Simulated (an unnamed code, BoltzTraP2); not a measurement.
# TlCl: band edges, effective masses and transport, part 4 of 4

How do electrons and holes move in TlCl? Find the band edges, their curvature and the transport coefficients against doping.

unnamed code; DFT LDA, scalar-relativistic, plane waves, PAW.

So far, hole density-of-states mass at 300 K (m_e): step 10 (transport from the interpolated bands) 1.01.

### 11. The same bands in BoltzTraP2 (continued)

Resolved: 1.6 or more steps of the interpolation mesh to the thermal or Fermi wavevector, and some 400 points in the thermal shell; interpolated between the rows of .condtens and .halltens to the stated doping. Transport, by row:

| T (K) | doping (cm^-3, + holes) | mu - E_VBM (eV) | S x (uV/K) | S y (uV/K) | S z (uV/K) | sigma/tau x (1/(Ω m s)) | sigma/tau y (1/(Ω m s)) | sigma/tau z (1/(Ω m s)) | kappa_e/tau x (W/(m K s)) | kappa_e/tau y (W/(m K s)) | kappa_e/tau z (W/(m K s)) | R_H xyz, B along z (cm³/C) | resolved by the mesh |
| --- | --- | --- | --- | --- | --- | --- | --- | --- | --- | --- | --- | --- | --- |
| 300 | -1.00e21 | 2.364 | -24.4 | -23.6 | -21.8 | 6.93e19 | 6.46e19 | 8.57e19 | 5.35e14 | 4.83e14 | 6.06e14 | -0.00617 | no |
| 300 | -3.00e20 | 2.141 | -51.4 | -51.1 | -50.9 | 2.57e19 | 2.34e19 | 3.35e19 | 1.76e14 | 1.65e14 | 2.36e14 | -0.0206 | no |
| 300 | -1.00e20 | 2.028 | -93.1 | -94 | -80.6 | 8.98e18 | 8.36e18 | 1.43e19 | 5.94e13 | 5.43e13 | 7.88e13 | -0.0617 | no |
| 300 | -3.00e19 | 1.958 | -162.4 | -162.3 | -171.1 | 2.75e18 | 2.54e18 | 3.96e18 | 1.77e13 | 1.64e13 | 2.71e13 | -0.209 | no |
| 300 | -1.00e19 | 1.915 | -238.9 | -242.1 | -220.4 | 9.23e17 | 8.45e17 | 1.43e18 | 5.93e12 | 5.31e12 | 1.14e13 | -0.635 | no |
| 300 | -1.00e18 | 1.848 | -429.6 | -431.9 | -383.4 | 9.19e16 | 8.35e16 | 1.68e17 | 5.66e11 | 5.24e11 | 1.28e12 | -6.45 | no |
| 300 | 1.00e18 | 0.0824 | 445.1 | 432.8 | 431.9 | 5.05e16 | 3.83e16 | 1.48e17 | 2.85e11 | 2.00e11 | 9.11e11 | 6 | no |
| 300 | 1.00e19 | 0.0172 | 250.3 | 239.5 | 248.5 | 5.04e17 | 3.74e17 | 1.41e18 | 3.01e12 | 2.03e12 | 8.56e12 | 0.605 | no |
| 300 | 3.00e19 | -0.0233 | 167.4 | 155.8 | 172.1 | 1.48e18 | 1.07e18 | 4.18e18 | 9.67e12 | 6.37e12 | 2.26e13 | 0.205 | no |
| 300 | 1.00e20 | -0.09 | 99.7 | 88 | 73.4 | 4.82e18 | 3.17e18 | 1.32e19 | 3.25e13 | 2.03e13 | 8.21e13 | 0.0621 | no |
| 300 | 3.00e20 | -0.1877 | 65.6 | 54 | 59.8 | 1.34e19 | 7.55e18 | 3.11e19 | 1.05e14 | 5.56e13 | 2.10e14 | 0.0202 | no |
| 300 | 1.00e21 | -0.3163 | 57.3 | 32.3 | 49.2 | 3.94e19 | 1.66e19 | 7.42e19 | 2.97e14 | 1.15e14 | 5.23e14 | 0.00515 | yes |
| 600 | -1.00e21 | 2.355 | -51.1 | -49 | -45.6 | 7.01e19 | 6.41e19 | 8.34e19 | 9.97e14 | 9.00e14 | 1.20e15 | -0.00607 | yes |
| 600 | -3.00e20 | 2.129 | -93.5 | -93.2 | -85.9 | 2.48e19 | 2.28e19 | 3.26e19 | 3.20e14 | 2.95e14 | 4.18e14 | -0.0206 | no |
| 600 | -1.00e20 | 2.006 | -159.9 | -159.4 | -148.2 | 8.72e18 | 8.07e18 | 1.25e19 | 1.06e14 | 9.73e13 | 1.42e14 | -0.0621 | no |
| 600 | -3.00e19 | 1.915 | -248.8 | -249 | -239.4 | 2.67e18 | 2.47e18 | 3.92e18 | 3.16e13 | 2.89e13 | 4.31e13 | -0.208 | no |
| 600 | -1.00e19 | 1.85 | -338 | -338.6 | -326.4 | 8.94e17 | 8.25e17 | 1.34e18 | 1.05e13 | 9.62e12 | 1.51e13 | -0.626 | no |
| 600 | -1.00e18 | 1.727 | -533.8 | -534.5 | -519.6 | 8.96e16 | 8.26e16 | 1.36e17 | 1.05e12 | 9.59e11 | 1.56e12 | -6.27 | no |
| 600 | 1.00e18 | 0.2106 | 559.2 | 533.9 | 538.9 | 4.75e16 | 3.14e16 | 1.25e17 | 6.74e11 | 3.49e11 | 1.47e12 | 6.17 | yes |
| 600 | 1.00e19 | 0.0883 | 363.8 | 338.1 | 343.2 | 4.73e17 | 3.10e17 | 1.24e18 | 6.80e12 | 3.49e12 | 1.47e13 | 0.618 | yes |
| 600 | 3.00e19 | 0.0245 | 275.4 | 249.1 | 253.6 | 1.41e18 | 9.02e17 | 3.63e18 | 2.06e13 | 1.04e13 | 4.43e13 | 0.206 | yes |
| 600 | 1.00e20 | -0.0592 | 191.4 | 163.2 | 166.4 | 4.56e18 | 2.75e18 | 1.12e19 | 6.97e13 | 3.37e13 | 1.51e14 | 0.0617 | no |
| 600 | 3.00e20 | -0.1595 | 139 | 106.7 | 117.7 | 1.29e19 | 6.78e18 | 2.78e19 | 2.03e14 | 8.88e13 | 4.15e14 | 0.0199 | yes |
| 600 | 1.00e21 | -0.2977 | 100.1 | 65.3 | 88.3 | 3.86e19 | 1.53e19 | 7.10e19 | 5.36e14 | 2.03e14 | 1.01e15 | 0.00513 | yes |
| 900 | -1.00e21 | 2.341 | -74.4 | -73.1 | -70.5 | 6.88e19 | 6.26e19 | 8.20e19 | 1.39e15 | 1.29e15 | 1.74e15 | -0.00602 | yes |
| 900 | -3.00e20 | 2.107 | -132.1 | -131.3 | -122.4 | 2.39e19 | 2.20e19 | 3.10e19 | 4.44e14 | 4.07e14 | 5.71e14 | -0.0207 | yes |
| 900 | -1.00e20 | 1.968 | -208.1 | -207.4 | -196 | 8.37e18 | 7.72e18 | 1.15e19 | 1.47e14 | 1.35e14 | 1.93e14 | -0.0622 | yes |
| 900 | -3.00e19 | 1.853 | -303.5 | -303.1 | -291.1 | 2.56e18 | 2.36e18 | 3.59e18 | 4.40e13 | 4.02e13 | 5.81e13 | -0.208 | yes |
| 900 | -1.00e19 | 1.762 | -395.5 | -395.2 | -382.6 | 8.57e17 | 7.91e17 | 1.21e18 | 1.46e13 | 1.34e13 | 1.95e13 | -0.625 | yes |
| 900 | -1.00e18 | 1.58 | -592.6 | -592.4 | -579.4 | 8.59e16 | 7.92e16 | 1.22e17 | 1.46e12 | 1.33e12 | 1.96e12 | -6.25 | yes |
| 900 | 1.00e18 | 0.372 | 648.4 | 607.7 | 619.1 | 4.36e16 | 2.47e16 | 1.02e17 | 9.92e11 | 4.23e11 | 1.99e12 | 6.19 | yes |
| 900 | 1.00e19 | 0.1916 | 451.7 | 410.9 | 422.4 | 4.35e17 | 2.45e17 | 1.01e18 | 9.92e12 | 4.22e12 | 1.98e13 | 0.618 | yes |
| 900 | 3.00e19 | 0.1024 | 360.7 | 319.6 | 331.4 | 1.30e18 | 7.20e17 | 2.99e18 | 2.96e13 | 1.25e13 | 5.90e13 | 0.206 | yes |
| 900 | 1.00e20 | -0.0035 | 268.4 | 226.8 | 239.6 | 4.24e18 | 2.24e18 | 9.42e18 | 9.62e13 | 4.02e13 | 1.91e14 | 0.0611 | yes |
| 900 | 3.00e20 | -0.1164 | 198.6 | 156.6 | 173.1 | 1.21e19 | 5.78e18 | 2.50e19 | 2.67e14 | 1.08e14 | 5.16e14 | 0.0196 | yes |
| 900 | 1.00e21 | -0.2687 | 137.2 | 101.4 | 120.2 | 3.67e19 | 1.39e19 | 6.69e19 | 7.30e14 | 2.83e14 | 1.28e15 | 0.00514 | yes |

Where its mesh resolves the carriers it lies within 1 µV/K of the own sums, in the mean over directions.

### 12. Another input tried

In this try the input is made faulty on purpose, to show what that does.

An input tried on the way.

This step: DFT LDA, scalar-relativistic, plane waves, PAW (unnamed code).

input.yaml reads:

```yaml
crystal:
  lattice:
    - [2.0471888316, -5.7932057041, 0.0]
    - [2.0471888316, 5.7932057041, 0.0]
    - [0.0, 0.0, 4.5686213873]
  atoms:
    - { symbol: Tl, position: [0.3912231973, 0.6087768027, 0.75] }
    - { symbol: Tl, position: [0.6087768027, 0.3912231973, 0.25] }
    - { symbol: Cl, position: [0.8588454495, 0.1411545505, 0.25] }
    - { symbol: Cl, position: [0.1411545505, 0.8588454495, 0.75] }
kpoints:
  mp_grid: { grid: [8, 8, 6] }
hamiltonian:
  xc: lda
scf:
  occupations: { method: fixed }
output:
  forces: true
  stress: true
  eigenvalues: true
phonons:
  electrical_resistivity: { temperatures: [300] }
  qmesh: [2, 2, 2]
```

Command:

```sh
dft run input.yaml --threads 2 --pin off --max-ram 5120MiB --backend cpu --events-out ev --progress --plain --runs-dir out
```

Numbers of over 12 decimals in the logs are rounded to 6 here.

Log:

```text
Error: phonons.electrical_resistivity with scf.occupations: <method: fixed | width below 1e-15 eV> — under fixed occupations no state is partly filled, and the resistivity is of the states about the Fermi level of a metal; use a smeared scf.occupations method, or remove phonons.electrical_resistivity
```

The job ended after 0.02 s (2 threads of Intel Xeon Platinum 8559C (Emerald Rapids), shared host; peak memory 0.041 GiB).

The program refused the input before any cycle.

The program's message: “Error: phonons.electrical_resistivity with scf.occupations: <method: fixed | width below 1e-15 eV> — under fixed occupations no state is partly filled, and the resistivity is of the states about the F …”

The fault put into the input: a metal's resistivity asked of a crystal with a gap.

### 13. Outcome

```
gap                                                      : 1.922 eV, direct
valence-band maximum                                     : k = (-0.5, 0.5, 0.38)
conduction-band minimum                                  : k = (-0.5, 0.5, 0.38)
electron masses (mₑ)                                     : 0.186, 0.308, 0.312
electron valleys                                         : 2
hole masses (mₑ)                                         : 0.24, 0.55, 0.649
hole valleys                                             : 2
Seebeck coefficient at 300 K, n-type 1e19 cm⁻³ (x, y, z) : -244, -242, -226 µV/K
Seebeck coefficient at 300 K, p-type 1e19 cm⁻³ (x, y, z) : 251, 242, 243 µV/K
```

**Reading.** TlCl has a direct gap of 1.92 eV at this level, from k = (-0.5, 0.5, 0.38) to k = (-0.5, 0.5, 0.38), with conductivity masses of 0.25 mₑ (from the curvature) for electrons and 0.40 mₑ for holes. The conduction valley is anisotropic: its heaviest mass is 1.7 times its lightest. A second conduction valley lies only 0.014 eV higher, about kT at 300 K or less and within the error of the functional, so it shares the electrons and the place of the minimum is not settled. At 1e20 cm⁻³ and 300 K the power factor over τ is larger for electrons, by a factor of 1.4; equal relaxation times are assumed, which favours heavy bands. BoltzTraP2 and the finer own interpolation differ by 0 µV/K in the median over 19 shared points, 1 at most. Between 1e17 and 1e18 cm⁻³ the Seebeck coefficient of holes falls by 198 µV/K, the (k/e) ln 10 = 198 µV/K a decade of a non-degenerate gas. The Lorenz number goes from 1.83 there (1.86 for one parabolic band at constant τ) to 2.48 at 1e21 cm⁻³, near the degenerate limit of 2.44, in 1e-8 V²/K². Semilocal functionals usually give gaps that are too small, and light masses that are too light along with them. Spin–orbit coupling is left out, which can shift and split bands of the heavier elements.

[Launcher and loader lines and one remark on files are left out of these logs.]

[Logs are printed without paths, hosts, clocks, repeated set-up lines and the standing remarks that a program may print on its own settings, such as how far it seeks lower states.]

[Hosts, paths, dates, database ids (printed as entryN), source tags and the programs' standing remarks are cut or masked in the printed files.]
